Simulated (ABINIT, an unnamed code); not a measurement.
# W (Tungsten): phonons and their coupling to the electrons, part 2 of 7

How strong is the electron-phonon coupling in W (Tungsten)?

ABINIT 10.8.3; DFT PBE, scalar-relativistic, plane waves, PseudoDojo norm-conserving pseudopotentials.

So far. Step 3 (Relaxing the cell and atoms): The volume changes by +1.9 % in this run and stands +1.9 % from the first cell. Step 4 (Ground state): The cell stands at -0.23 GPa: the relaxation ran with a smoothed and higher cutoff, and the difference is a stress of the finite basis. The relaxed cell has a = 3.184 Å (conventional setting).

**5. Linear response at Γ**

At q = 0 one unit cell holds all displacements. The response is solved for single atoms along the cell's directions, and symmetry skips those that follow from others. The crystal is treated as a metal, which screens a static field, so no field response is asked.

The input, dfpt_gamma.abi:

```

# common to the responses
getwfk_filepath "gso_WFK"
kptopt 2
nqpt 1
qpt 0.0 0.0 0.0
asr 0
chneut 0

# displacements
rfphon 1
rfatpol 1 1
rfdir 1 1 1
tolvrs 1.0d-10
prtwf 0
prtpot 1

# basis, mesh and filling
ecut 31.0
ngkpt 12 12 12
nshiftk 1
shiftk 0.0 0.0 0.0
istwfk *1
occopt 7
tsmear 0.01
nband 13
nstep 100
diemac 1000000.0
prtebands 0
prtgsr 0

# cell and atoms
acell 5.211158293 5.211158293 5.211158293
rprim 
    -0.5773502692 0.5773502692 0.5773502692
    0.5773502692 -0.5773502692 0.5773502692
    0.5773502692 0.5773502692 -0.5773502692
ntypat 1
znucl 74
natom 1
typat 1
xred 
    0.0 0.0 0.0
pp_dirpath "./pseudo"
pseudos "W.upf"
```

Command:

```bash
> OMP_NUM_THREADS=1 mpirun -n 4 abinit dfpt_gamma.abi > dfpt_gamma.log
```

Numbers of over 12 decimals in the logs are rounded to 6 here.

dfpt_gamma.abo, the main output file:

```text
[banners, grids, parts of the stress and lines that vanish by symmetry left out]
- input  file    -> dfpt_gamma.abi
- output file    -> dfpt_gamma.abo
- root for input  files -> dfpt_gammai
- root for output files -> dfpt_gammao

 Symmetries : space group Im -3 m (#229); Bravais cI (body-center cubic)
================================================================================
 Values of the parameters that define the memory need of the present run (RF).
     intxc =       0      iscf =       7    lmnmax =       8     lnmax =       8
     mgfft =      30  mpssoang =       4    mqgrid =    3001     natom =       1
  nloc_mem =       1    nspden =       1   nspinor =       1    nsppol =       1
      nsym =      48    n1xccc =    2501    ntypat =       1    occopt =       7
   xclevel =       2
-    mband =          13        mffmem =           1         mkmem =         217
-   mkqmem =         217        mk1mem =         217           mpw =         935
      nfft =       27000          nkpt =         868
- my_mband =          13
================================================================================
================================================================================

--------------------------------------------------------------------------------
------------- Echo of variables that govern the present computation ------------
--------------------------------------------------------------------------------
-
- outvars: echo of selected default values
-   iomode0 =  0 , fftalg0 =312 , wfoptalg0 =  0
-
- outvars: echo of global parameters not present in the input file
-  max_nthreads =    1
-
 -outvars: echo values of preprocessed input variables --------
            acell      5.2111582930E+00  5.2111582930E+00  5.2111582930E+00 Bohr
              amu      1.83850000E+02
              asr           0
           chneut           0
             ecut      3.10000000E+01 Hartree
-          fftalg         312
           istwfk        1    0    0    0    0    0    1    0    0    0
                         0    0    0    0    0    0    0    0    0    0
                         0    0    0    0    0    0    0    0    0    0
                         0    0    0    0    0    0    0    0    0    0
                         0    0    0    0    0    0    0    0    0    0
                       outvar_i_n : Printing only first  50 k-points.
              ixc     -101130
              kpt      0.00000000E+00  0.00000000E+00  0.00000000E+00
                       8.33333333E-02  0.00000000E+00  0.00000000E+00
                       1.66666667E-01  0.00000000E+00  0.00000000E+00
                       2.50000000E-01  0.00000000E+00  0.00000000E+00
                       [...]
                       outvar_i_n : Printing only first  50 k-points.
           kptopt           2
         kptrlatt       12    0    0      0   12    0      0    0   12
          kptrlen      6.25338995E+01
P           mkmem         217
P          mkqmem         217
P          mk1mem         217
            natom           1
            nband          13
           nbdbuf           2
            ngfft          30      30      30
             nkpt         868
             nqpt           1
            nstep         100
             nsym          48
           ntypat           1
              occ      2.000000  2.000000  2.000000  2.000000  2.000000  2.000000
                       2.000000  0.000000  0.000000  0.000000  0.000000  0.000000
                       0.000000
                       2.000000  2.000000  2.000000  2.000000  2.000000  2.000000
                       [...]
                       prtocc : prtvol=0, do not print more k-points.
           occopt           7
        optdriver           1
        prtebands           0
           prtgsr           0
           prtpot           1
            prtwf           0
           rfphon           1
            rprim     -5.7735026920E-01  5.7735026920E-01  5.7735026920E-01
                       5.7735026920E-01 -5.7735026920E-01  5.7735026920E-01
                       5.7735026920E-01  5.7735026920E-01 -5.7735026920E-01
          spgroup         229
           symrel      1  0  0   0  1  0   0  0  1      -1  0  0   0 -1  0   0  0 -1
                      -1 -1 -1   0  0  1   0  1  0       1  1  1   0  0 -1   0 -1  0
                       0  1  0   1  0  0  -1 -1 -1       0 -1  0  -1  0  0   1  1  1
                       0  0  1  -1 -1 -1   1  0  0       0  0 -1   1  1  1  -1  0  0
                       [...]
           tolvrs      1.00000000E-10
            typat      1
              wtk        0.00058    0.00116    0.00116    0.00116    0.00116    0.00116
                         0.00058    0.00116    0.00116    0.00116    0.00116    0.00116
                         0.00116    0.00116    0.00116    0.00116    0.00116    0.00116
                         0.00116    0.00116    0.00116    0.00116    0.00116    0.00116
                       [...]
                       outvars : Printing only first  50 k-points.
            znucl       74.00000

================================================================================

 chkinp: Checking input parameters for consistency.

================================================================================
== DATASET  1 ==================================================================
-   mpi_nproc: 4, omp_nthreads: 1 (-1 if OMP is not activated)

--- !DatasetInfo
iteration_state: {dtset: 1, }
dimensions: {natom: 1, nkpt: 868, mband: 13, nsppol: 1, nspinor: 1, nspden: 1, mpw: 935, }
cutoff_energies: {ecut:  31.0, pawecutdg:  -1.0, }
electrons: {nelect:   1.40000000E+01, charge:   0.00000000E+00, occopt:   7.00000000E+00, tsmear:   1.00000000E-02, }
meta: {optdriver: 1, rfphon: 1, }
...

 mkfilename: getwfk from: gso_WFK

 Real(R)+Recip(G) space primitive vectors, cartesian coordinates (Bohr,Bohr^-1):
 R(1)= -3.0086636  3.0086636  3.0086636  G(1)=  0.0000000  0.1661867  0.1661867
 R(2)=  3.0086636 -3.0086636  3.0086636  G(2)=  0.1661867  0.0000000  0.1661867
 R(3)=  3.0086636  3.0086636 -3.0086636  G(3)=  0.1661867  0.1661867  0.0000000
 Unit cell volume ucvol=  1.0893838E+02 bohr^3
 Angles (23,13,12)=  1.09471221E+02  1.09471221E+02  1.09471221E+02 degrees
 setup1 : take into account q-point for computing boxcut.

 getcut: wavevector=  0.0000  0.0000  0.0000  ngfft=  30  30  30
         ecut(hartree)=     31.000   => boxcut(ratio)=   2.29689

 getcut : COMMENT -
  Note that boxcut > 2.2 ; recall that boxcut=Gcut(box)/Gcut(sphere) = 2
  is sufficient for exact treatment of convolution.
  Such a large boxcut is a waste : you could raise ecut
  e.g. ecut=   40.886858 Hartrees makes boxcut=2

--- Pseudopotential description ------------------------------------------------
- pspini: atom type   1  psp file is ./pseudo/W.upf

   1.63903531E+02                                ecore*ucvol(ha*bohr**3)
--------------------------------------------------------------------------------

 ==>  initialize data related to q vector <==

 The list of irreducible perturbations for this q vector is:
    1)    idir= 1    ipert=   1

================================================================================

 The perturbation idir=   2  ipert=   1 is
 symmetric of a previously calculated perturbation.
 So, its SCF calculation is not needed.

 The perturbation idir=   3  ipert=   1 is
 symmetric of a previously calculated perturbation.
 So, its SCF calculation is not needed.

--------------------------------------------------------------------------------
 Perturbation wavevector (in red.coord.)   0.000000  0.000000  0.000000
 Perturbation : displacement of atom   1   along direction   1
 Found     6 symmetries that leave the perturbation invariant.
 symkpt : the number of k-points, thanks to the symmetries,
 is reduced to   189 .

--------------------------------------------------------------------------------

--------------------------------------------------------------------------------

 dfpt_looppert : total number of electrons, from k and k+q
  fully or partially occupied states are    1.400000E+01 and    1.400000E+01.
 Initialisation of the first-order wave-functions :
  ireadwf=   0

--- !BeginCycle
iteration_state: {dtset: 1, }
solver: {iscf: 7, nstep: 100, nline: 4, wfoptalg: 0, }
tolerances: {tolvrs: 1.00E-10, }
...

     iter   2DEtotal(Ha)        deltaE(Ha) residm    vres2
-ETOT  1  0.385798     -1.369E+03 3.679E+00 2.842E+02
 ETOT  2  1.98538412843163E-03 -3.838E-01 7.964E-02 5.443E+00
 ETOT  3 -1.38295373233177E-04 -2.124E-03 2.508E-04 2.290E-01
 ETOT  4 -2.33147768710751E-04 -9.485E-05 4.306E-05 6.133E-03
 ETOT  5 -2.36109211925850E-04 -2.961E-06 2.583E-07 7.003E-06
 ETOT  6 -2.36111684841944E-04 -2.473E-09 3.445E-08 1.182E-08
 ETOT  7 -2.36111680749218E-04  4.093E-12 4.942E-10 1.453E-10
 ETOT  8 -2.36111673018513E-04  7.731E-12 6.546E-11 1.464E-13

 At SCF step    8       vres2   =  1.46E-13 < tolvrs=  1.00E-10 =>converged.
================================================================================

 ----iterations are completed or convergence reached----

 Mean square residual over all n,k,spin=   44.228E-15; max=  65.462E-12

 Thirteen components of 2nd-order total energy (hartree) are
 1,2,3: 0th-order hamiltonian combined with 1st-order wavefunctions
     kin0=   8.89540942E+02 eigvalue=   3.92453810E+01  local=  -7.32818405E+02
 4,5,6: 1st-order hamiltonian combined with 1st and 0th-order wfs
 loc psp =  -1.82971955E+03  Hartree=   3.88434915E+02     xc=  -8.94393252E+01
 note that "loc psp" includes a xc core correction that could be resolved
 7,8,9: eventually, occupation + non-local contributions
    edocc=   2.71782558E+02     enl0=   6.02867163E+02   enl1=  -9.09506903E+02
 1-9 gives the relaxation energy (to be shifted if some occ is /=2.0)
   erelax=  -1.36961323E+03
 10,11,12 Non-relaxation  contributions : frozen-wavefunctions and Ewald
 fr.local=   8.87202226E+02 fr.nonlo=   4.54753051E+02  Ewald=   0.00000000E+00
 13,14 Frozen wf xc core corrections (1) and (2)
 frxc 1  =  -1.53738927E+02  frxc 2 =   1.81396642E+02
 Resulting in :
 2DEtotal=   -0.2361116732E-03 Ha. Also 2DEtotal=   -0.642492593788E-02 eV
    (2DErelax=   -1.3696132282E+03 Ha. 2DEnonrelax=    1.3696129921E+03 Ha)
    (  non-var. 2DEtotal :   -2.3615512208E-04 Ha)

================================================================================

 ---- first-order wavefunction calculations are completed ----

 ==> Compute Derivative Database <==

  2nd-order matrix (non-cartesian coordinates, masses not included,
   asr not included )
     j1       j2             matrix element
  dir pert dir pert     real part     imaginary part

   1    1   1    1        -0.0002361556         0.0000000000
   1    1   2    1         0.0000787185         0.0000000000
   1    1   3    1         0.0000787185         0.0000000000
   1    1   2    3         0.0000000000         0.0000000000
   1    1   3    3         0.0000000000         0.0000000000

   2    1   1    1         0.0000787185         0.0000000000
   2    1   2    1        -0.0002361556         0.0000000000
   2    1   3    1         0.0000787185         0.0000000000
   2    1   1    3         0.0000000000         0.0000000000
   2    1   3    3         0.0000000000         0.0000000000

   3    1   1    1         0.0000787185         0.0000000000
   3    1   2    1         0.0000787185         0.0000000000
   3    1   3    1        -0.0002361556         0.0000000000
   3    1   1    3         0.0000000000         0.0000000000
   3    1   2    3         0.0000000000         0.0000000000

   1    3   2    1         0.0000000000         0.0000000000
   1    3   3    1         0.0000000000         0.0000000000

   2    3   1    1         0.0000000000         0.0000000000
   2    3   3    1         0.0000000000         0.0000000000

   3    3   1    1         0.0000000000         0.0000000000
   3    3   2    1         0.0000000000         0.0000000000

  Dynamical matrix, in cartesian coordinates,
   if specified in the inputs, asr has been imposed
     j1       j2             matrix element
  dir pert dir pert     real part    imaginary part

   1    1   1    1        -0.0000086962         0.0000000000
   1    1   2    1         0.0000000000         0.0000000000
   1    1   3    1         0.0000000000         0.0000000000

   2    1   1    1         0.0000000000         0.0000000000
   2    1   2    1        -0.0000086962         0.0000000000
   2    1   3    1         0.0000000000         0.0000000000

   3    1   1    1         0.0000000000         0.0000000000
   3    1   2    1         0.0000000000         0.0000000000
   3    1   3    1        -0.0000086962         0.0000000000

  Phonon wavevector (reduced coordinates) :  0.00000  0.00000  0.00000
 Phonon energies in Hartree :
  -5.093931E-06 -5.093930E-06 -5.093930E-06
 Phonon frequencies in cm-1    :
- -1.117989E+00 -1.117989E+00 -1.117988E+00

== END DATASET(S) ==============================================================
================================================================================

 -outvars: echo values of variables after computation
            acell      5.2111582930E+00  5.2111582930E+00  5.2111582930E+00 Bohr
           etotal     -2.3611167302E-04
            fcart      0.0000000000E+00  0.0000000000E+00  0.0000000000E+00
           strten      0.0000000000E+00  0.0000000000E+00  0.0000000000E+00
================================================================================
```

Hardware: 4 MPI ranks of Intel Xeon Platinum 8375C at 2.90GHz (Ice Lake), shared host.

With one atom there are acoustic modes alone, which should vanish; they come out at 1.12 cm⁻¹ in size, the error that the sum rule removes later.

(Continued in part 3 of 7.)

[Host names and launcher messages were left out of these logs when they were recorded.]

[Logs are printed without paths, hosts, clocks, repeated set-up lines and the standing remarks that a program may print on its own settings, such as how far it seeks lower states.]

[Hosts, paths, dates, database ids (printed as entryN), source tags and the programs' standing remarks are cut or masked in the printed files.]
